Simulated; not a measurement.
# NbC (Niobocarbide, Fm-3m): thermal expansion from first principles, part 2 of 2

Aim: the lattice, expansion, heat capacity and bulk modulus of NbC (Niobocarbide) as it warms.

DFT LDA, scalar-relativistic, plane waves, PAW; PAW set soft_1.

So far. Step 2 (Probe on a coarse mesh): The start is under -8.9 GPa at this level and looks like a metal on this mesh.

## 5. Relaxing to small residual forces and stress

The relaxation is repeated with tighter thresholds on force and stress, since phonons are sensitive to what is left; a change of mesh or smearing in the input moves the cell too.

Contents of input.yaml:

```yaml
crystal:
  lattice:
    - [0.0, 2.213495201, 2.213495201]
    - [2.213495201, 0.0, 2.213495201]
    - [2.213495201, 2.213495201, 0.0]
  atoms:
    - { symbol: Nb, position: [0.0, 0.0, 0.0] }
    - { symbol: C, position: [0.5, 0.5, 0.5] }
kpoints:
  mp_grid: { grid: [16, 16, 16] }
hamiltonian:
  xc: lda
  pseudopotentials: { kind: paw, paw: { folder: soft_1 }, xc_functional: pbe }
scf:
  occupations: { method: methfessel_paxton, width: 0.2 }
  lower_state_search: "off"
output:
  forces: true
  stress: true
  eigenvalues: true
relax:
  adjacent_minimum: "off"
  f_tol: 0.001
  max_steps: 60
  cell: { stress_tol: 0.01 }
```

Launch:

```bash
> dft run input.yaml --threads 8 --pin off --max-ram 16384MiB --backend cpu --events-out ev --progress --plain --runs-dir out
```

Numbers of over 12 decimals in the logs are rounded to 6 here.

The log of the run:

```text
[...]
Crystal: 2 atoms, lattice volume = 21.690 Å³
Basis set: ecut = 420 eV, 411 PW (Γ)
Bands: 13, of which v1, the nominal top of the filled ones, is band 9 counted from 1 (8 counted from 0)
Symmetry: 48 space group operations
[...]
k-points: 145 of 4096
[...]
k-point 144: bands = [... 5 lower, 14.3873, 14.7025, 14.7025, 20.7203, 20.7203, 22.5300, 24.5490, 24.8900, ... 4 higher]
--- Relaxed structure (2 steps of the walk, 2 accepted, 1 SCFs on fresh bases) ---
[...]
cell:  # Å, volume = 21.6888 Å³
    - [0, 2.213445, 2.213445]
    - [2.213445, 0, 2.213445]
    - [2.213445, 2.213445, 0]
  atoms:
    - { symbol: Nb, position: [0, 0, 0] }
    - { symbol: C, position: [0.5, 0.5, 0.5] }
[key lines of the parts left out:]
SCF converged after 4 iterations
Free energy (F): -4686.866818 eV
Fermi energy:    19.119379 eV
P = ⅓ Tr σ = 0.0073 GPa (0.073 kbar)
```

The job ended after 1.4 s (8 threads of Arm Neoverse V2, shared host; peak memory 0.36 GiB; 8.5 s of CPU time).

Little changed from the start: no atom moved by 0.005 Å and no cell edge by 0.1 %.

This step gave:

```
pressure        : 0.007289 GPa
volume per atom : 10.84 Å³/atom
```

The residual pressure is 0.0073 GPa, small enough for phonons.

## 6. Phonons on strained cells

Thermal expansion follows from how the free energy of the vibrations (and of the electrons in a metal) changes with strain, so the program makes strained cells, their phonons and a fit in one run.

input.yaml, the sections that differ from step 5:

```yaml
crystal:
  lattice:
    - [0.0, 2.2134451452, 2.2134451452]
    - [2.2134451452, 0.0, 2.2134451452]
    - [2.2134451452, 2.2134451452, 0.0]
  atoms:
    - { symbol: Nb, position: [0.0, 0.0, 0.0] }
    - { symbol: C, position: [0.5, 0.5, 0.5] }
output:
  eigenvalues: true
phonons:
  method: dfpt
  qmesh: [4, 4, 4]
  temperatures: { t_max: 1200.0, t_step: 50 }
  thermal_expansion: {}
# kpoints, hamiltonian, scf: as in step 5
# relax: removed
```

The log of the run:

```text
[...]
Crystal: 2 atoms, lattice volume = 21.689 Å³
Basis set: ecut = 487.2 eV, 531 PW (Γ), exchange–correlation on 48×48×48 points (8 copies of the dense FFT grid, shifted against one another)
Bands: 13, of which v1, the nominal top of the filled ones, is band 9 counted from 1 (8 counted from 0)
Symmetry: 48 space group operations
[...]
k-points: 145 of 4096
[...]
SCF iter   1: F=—  HF=-4689.127735 eV  |F-HF|=—  |Δ(HF+E_count)|=         —  Δρ=1.68e-1  dr2=8.72e0  ethr=3.10e-3  ⟨swp⟩=5.0  Hψ=9023  notcnv=0
[...]
SCF iter   8: F=-4686.868655 eV  HF=-4686.868655 eV  |F-HF|=5.46e-12  |Δ(HF+E_count)|=  7.24e-10  S|Δr|=    0.00e0  Δρ=4.29e-7  dr2=1.52e-11  ethr=1.00e-12  ⟨swp⟩=9.9  Hψ=11923  notcnv=0
SCF 1 converged in 8 iterations: F = -4686.868655 eV  dr2 = 1.52e-11
[...]
relax step   1: F+E_penalty+E_count = -4686.86865495 eV  Δ(F+E_penalty+E_count) = +0.000e0 eV  max|allowed force component| = 4.503e-30 eV/Å  Δτ_max = 0.0000 Å  (8 SCF iters, accepted)
SCF converged after 8 iterations
[...]
Free energy (F): -4686.868655 eV
[...]
Internal energy: -4686.868450 eV  (E = F + TS)
E sigma→0 (E₀):  -4686.868604 eV
Entropy (-TS):   -0.000205 eV (-0.103 meV/atom)
Fermi energy:    19.119295 eV
[...]
--- Stress (GPa, compression-positive) ---
        0.000561      -0.000000      -0.000000
       -0.000000       0.000561      -0.000000
        0.000000      -0.000000       0.000561
  P = ⅓ Tr σ = 0.0006 GPa (0.006 kbar)
--- Band table (eV; the first three rows and the last of 145) ---
  k-point 0: bands = [... 5 lower, 17.7536, 17.7536, 17.7536, 18.9010, 18.9010, 18.9010, 19.5143, 19.5143, ... 4 higher]
  k-point 1: bands = [... 5 lower, 17.2885, 17.5908, 17.5908, 18.3029, 18.3029, 19.1763, 20.4789, 20.4789, ... 4 higher]
  k-point 2: bands = [... 5 lower, 16.3973, 16.7938, 16.7938, 18.3728, 18.3728, 19.5701, 21.8052, 21.8052, ... 4 higher]
  k-point 144: bands = [... 5 lower, 14.3871, 14.7025, 14.7025, 20.7201, 20.7201, 22.5299, 24.5488, 24.8901, ... 4 higher]
── thermal expansion: 3 new cells, 3 in all ──
thermal expansion: relaxation of cell 2
thermal expansion: relaxation of cell 3
── thermal expansion: 2 new cells, 5 in all ──
thermal expansion: relaxation of cell 4
thermal expansion: electrons of cell 4
thermal expansion: phonons of cell 4
thermal expansion: relaxation of cell 5
thermal expansion: electrons of cell 1
thermal expansion: electrons of cell 2
thermal expansion: electrons of cell 3
thermal expansion: electrons of cell 5
thermal expansion: phonons of cell 5
── thermal expansion: 5 new cells, 10 in all ──
thermal expansion: relaxation of cell 6
thermal expansion: relaxation of cell 7
thermal expansion: relaxation of cell 8
thermal expansion: relaxation of cell 9
thermal expansion: relaxation of cell 10
thermal expansion: electrons of cell 6
thermal expansion: electrons of cell 7
thermal expansion: electrons of cell 8
thermal expansion: electrons of cell 9
thermal expansion: electrons of cell 10
thermal expansion: phonons of cell 6
thermal expansion: phonons of cell 7
--- Relaxed structure (1 steps of the walk, 1 accepted, 0 SCFs on fresh bases) ---
  F+E_penalty+E_count = -4686.86865495 eV   max|allowed force component| = 4.503e-30 eV/Å
  atoms:
    - { symbol: Nb, position: [0.0, 0.0, 0.0] }
    - { symbol: C, position: [0.5, 0.5, 0.5] }
--- Thermal expansion: 10 cells in 3 rounds, 0 GPa ---
  no lower state was looked for at cell 4: scf.lower_state_search: off
  without vibrations: a 3.13029, b 3.13029, c 3.13029 Å, V 21.6889 Å³, B 333.39 GPa
  at 0 K: a 3.13604, b 3.13604, c 3.13604 Å, V 21.8087 Å³, B 327.35 GPa
  zero-point expansion: a +0.184, b +0.184, c +0.184, V +0.552 %
      T/K        a/Å        b/Å        c/Å       V/Å³ | expansion of a, b, c, V (1e-6/K)   | that of V in the mean from 25 °C | C_P, C_V (J/mol K of the cell) | B_T, B_S (GPa)
     0.00    3.13604    3.13604    3.13604    21.8087 |    0.00    0.00    0.00    0.00 |    9.57 |     0.000     0.000 |   327.35   327.35
   150.00    3.13680    3.13680    3.13680    21.8246 |    3.61    3.61    3.61   10.83 |   14.36 |    22.246    22.171 |   325.10   326.20
   298.15    3.13903    3.13903    3.13903    21.8711 |    5.72    5.72    5.72   17.15 |       - |    37.418    37.049 |   319.98   323.17
   400.00    3.14099    3.14099    3.14099    21.9121 |    6.48    6.48    6.48   19.44 |   18.40 |    42.744    42.114 |   315.89   320.62
   550.00    3.14422    3.14422    3.14422    21.9797 |    7.16    7.16    7.16   21.49 |   19.72 |    47.030    45.990 |   309.46   316.46
   700.00    3.14771    3.14771    3.14771    22.0531 |    7.64    7.64    7.64   22.91 |   20.71 |    49.489    48.012 |   302.67   311.97
   850.00    3.15141    3.15141    3.15141    22.1310 |    8.03    8.03    8.03   24.10 |   21.54 |    51.189    49.245 |   295.56   307.23
  1000.00    3.15530    3.15530    3.15530    22.2130 |    8.41    8.41    8.41   25.22 |   22.28 |    52.549    50.097 |   288.15   302.25
  1150.00    3.15937    3.15937    3.15937    22.2991 |    8.79    8.79    8.79   26.36 |   22.97 |    53.756    50.747 |   280.41   297.04
  1200.00    3.16077    3.16077    3.16077    22.3287 |    8.92    8.92    8.92   26.75 |   23.20 |    54.142    50.935 |   277.76   295.25
  the static fit leaves 0.000 meV an atom of the energies and, of the stresses, 0.000 GPa of each cell's largest along a strain (root mean squares over the cells), whose Pulay part it has at -0.006 GPa
  vibrations' free energy: its fit passes through its cells
  the electrons' free energy at temperature is in it; its fit leaves 0.0001 meV an atom at the most
  free energies summed between the sampled wave vectors
  estimated error of the fitted expansion in any direction: up to 0.016e-6/K, at 1200 K, with few degrees of freedom (an estimate, not a bound: it was exceeded on models of known expansion)
  by sums over the sampled wave vectors an expansion of the volume parts by up to 0.90e-6/K
  by a static energy of one degree less an expansion of the volume parts by up to 0.02e-6/K
```

Run time: 11 min. Hardware: 8 threads; peak memory 3.7 GiB.

This step gave:

```yaml
pressure: 5.61e-4 GPa
volume_expansion_coefficient_at_298_k: 17.15 1e-6/K
c_p_at_298_k: 18.71 J/mol-atom/K
entropy_at_298_k: 17.63 J/mol-atom/K
isothermal_bulk_modulus_at_298_k: 320.0 GPa
grueneisen_parameter_at_298_k: 1.951
volume_at_298_k: 10.94 Å³/atom
principal_linear_expansion_coefficients_at_298_k: 5.716, 5.716, 5.716 1e-6/K
```

Strained cells of the study; zero-point energy where phonons were solved; the pressures are stresses at a fixed cutoff and can carry an offset from the finite basis. Expansion cells, by row:

```csv
cell,|a| (Å),|b| (Å),|c| (Å),V (Å³/atom),E - E_lowest (meV/atom),"pressure, compression positive (GPa)",gap (eV),zero-point energy (meV/atom)
1,3.13,3.13,3.13,10.84,0,-0.006,-,-
2,3.155,3.155,3.155,11.11,6.335,-7.585,-,-
3,3.105,3.105,3.105,10.59,6.562,8.372,-,-
4,3.131,3.131,3.131,10.85,0,-0.076,-,73.09
5,3.146,3.146,3.146,11.01,2.568,-4.906,-,71.25
6,3.157,3.157,3.157,11.13,7.271,-8.102,-,69.95
7,3.171,3.171,3.171,11.27,16.12,-11.8,-,68.38
8,3.099,3.099,3.099,10.53,10.18,10.54,-,-
9,3.115,3.115,3.115,10.69,2.482,5.067,-,-
10,3.191,3.191,3.191,11.48,35.63,-16.96,-,-
```

Quasi-harmonic; a, b, c are the run's own cell vectors. Expansion, by row:

```csv
T (K),a (Å),b (Å),c (Å),alpha (deg),beta (deg),gamma (deg),cell volume (Å³/cell),alpha_a (1e-6/K),alpha_b (1e-6/K),alpha_c (1e-6/K),alpha_V (1e-6/K),C_P (J/mol-atom/K),C_V (J/mol-atom/K),S (J/mol-atom/K),B_T (GPa),B_S (GPa),Grueneisen,extrapolation,fit error (1e-6/K)
0,3.136,3.136,3.136,60,60,60,21.81,0,0,0,0,0,0,0,327.4,327.4,-,0,0
50,3.136,3.136,3.136,60,60,60,21.81,0.69,0.69,0.69,2.08,1.964,1.964,0.567,327.2,327.3,2.275,0,0
100,3.136,3.136,3.136,60,60,60,21.81,2.46,2.46,2.46,7.39,7.309,7.297,3.662,326.4,326.9,2.171,0,0
150,3.137,3.137,3.137,60,60,60,21.82,3.61,3.61,3.61,10.83,11.12,11.09,7.376,325.1,326.2,2.087,0,0
200,3.137,3.137,3.137,60,60,60,21.84,4.5,4.5,4.5,13.49,14.29,14.21,11.02,323.5,325.3,2.02,0,0
250,3.138,3.138,3.138,60,60,60,21.85,5.2,5.2,5.2,15.59,16.82,16.7,14.5,321.8,324.3,1.977,0,0
298.1,3.139,3.139,3.139,60,60,60,21.87,5.72,5.72,5.72,17.15,18.71,18.52,17.63,320,323.2,1.951,0,0
300,3.139,3.139,3.139,60,60,60,21.87,5.73,5.73,5.73,17.2,18.77,18.59,17.74,319.9,323.1,1.95,0,0
350,3.14,3.14,3.14,60,60,60,21.89,6.15,6.15,6.15,18.45,20.25,20,20.75,317.9,321.9,1.934,0,0
400,3.141,3.141,3.141,60,60,60,21.91,6.48,6.48,6.48,19.44,21.37,21.06,23.53,315.9,320.6,1.924,0,0.01
450,3.142,3.142,3.142,60,60,60,21.93,6.75,6.75,6.75,20.24,22.25,21.87,26.1,313.8,319.3,1.918,0,0.01
500,3.143,3.143,3.143,60,60,60,21.96,6.97,6.97,6.97,20.91,22.95,22.5,28.48,311.6,317.9,1.915,0,0.01
550,3.144,3.144,3.144,60,60,60,21.98,7.16,7.16,7.16,21.49,23.52,23,30.7,309.5,316.5,1.914,0,0.01
600,3.145,3.145,3.145,60,60,60,22,7.33,7.33,7.33,22,23.99,23.4,32.77,307.2,315,1.914,0,0.01
650,3.147,3.147,3.147,60,60,60,22.03,7.49,7.49,7.49,22.47,24.39,23.73,34.7,305,313.5,1.916,0,0.01
700,3.148,3.148,3.148,60,60,60,22.05,7.64,7.64,7.64,22.91,24.74,24.01,36.52,302.7,312,1.918,0,0.01
750,3.149,3.149,3.149,60,60,60,22.08,7.77,7.77,7.77,23.32,25.06,24.24,38.24,300.3,310.4,1.921,0,0.01
800,3.15,3.15,3.15,60,60,60,22.1,7.9,7.9,7.9,23.71,25.34,24.45,39.87,298,308.8,1.924,0,0.01
850,3.151,3.151,3.151,60,60,60,22.13,8.03,8.03,8.03,24.1,25.59,24.62,41.41,295.6,307.2,1.927,0,0.01
900,3.153,3.153,3.153,60,60,60,22.16,8.16,8.16,8.16,24.47,25.83,24.78,42.88,293.1,305.6,1.931,0,0.01
950,3.154,3.154,3.154,60,60,60,22.19,8.28,8.28,8.28,24.85,26.06,24.92,44.28,290.6,303.9,1.936,0,0.01
1000,3.155,3.155,3.155,60,60,60,22.21,8.41,8.41,8.41,25.22,26.27,25.05,45.63,288.1,302.2,1.94,0,0.01
1050,3.157,3.157,3.157,60,60,60,22.24,8.53,8.53,8.53,25.59,26.48,25.16,46.91,285.6,300.5,1.945,0,0.01
1100,3.158,3.158,3.158,60,60,60,22.27,8.66,8.66,8.66,25.97,26.68,25.27,48.15,283,298.8,1.95,0,0.01
1150,3.159,3.159,3.159,60,60,60,22.3,8.79,8.79,8.79,26.36,26.88,25.37,49.34,280.4,297,1.956,0,0.01
1200,3.161,3.161,3.161,60,60,60,22.33,8.92,8.92,8.92,26.75,27.07,25.47,50.49,277.8,295.2,1.961,0,0.02
```

Table of expansion coefficient by temperature; values in 1e-6/K:

```csv
temperature (K),volume,principal 1
0,0,0
50,2.08,0.69
100,7.39,2.46
150,10.8,3.61
200,13.5,4.5
250,15.6,5.2
298,17.1,5.72
300,17.2,5.73
350,18.4,6.15
400,19.4,6.48
450,20.2,6.75
500,20.9,6.97
550,21.5,7.16
600,22,7.33
650,22.5,7.49
700,22.9,7.64
750,23.3,7.77
800,23.7,7.9
850,24.1,8.03
900,24.5,8.16
950,24.9,8.28
1000,25.2,8.41
1050,25.6,8.53
1100,26.0,8.66
1150,26.4,8.79
1200,26.8,8.92
```

At 298 K the volume expansion is 17.1 × 10⁻⁶/K and B_T is 320 GPa. The program raised the cutoff to 487.2 eV by itself: with no cutoff typed, the study takes about 1.16 times the default for its relaxations and scales it with the volume for the phonons.

## 7. Results

| Property | Result |
| --- | --- |
| settings of these figures | LDA, 487.2 eV, k 16×16×16, q 4×4×4 |
| volume expansion coefficient at 298 K | 17.15 1e-6/K |
| C_P at 298 K | 18.71 J/mol-atom/K |
| entropy at 298 K | 17.63 J/mol-atom/K |
| isothermal bulk modulus at 298 K | 320.0 GPa |
| Grüneisen parameter at 298 K | 1.951 |
| volume at 298 K | 10.94 Å³/atom |
| principal linear expansion coefficients at 298 K | 5.716, 5.716, 5.716 1e-6/K |

In words: Near room temperature NbC (Niobocarbide) expands by 17.1 × 10⁻⁶/K in volume by LDA, with C_P = 18.7 J/(mol K) per mole of atoms and B_T = 320 GPa. C_P at room temperature is 75 % of the classical 3R an atom, so the stiffest modes are still partly frozen out. In this metal the study includes the electrons' free energy, which adds a term that grows with temperature, so the heat capacities need not level off at 3R. The PAW files were made for PBE and are used here under another functional, for which the program regenerates the frozen cores.

[Logs are printed without paths, hosts, clocks, repeated set-up lines and the standing remarks that a program may print on its own settings, such as how far it seeks lower states.]

[Hosts, paths, dates, database ids (printed as entryN), source tags and the programs' standing remarks are cut or masked in the printed files.]

[A step with changed settings may run another functional than the one named; its input shows which.]
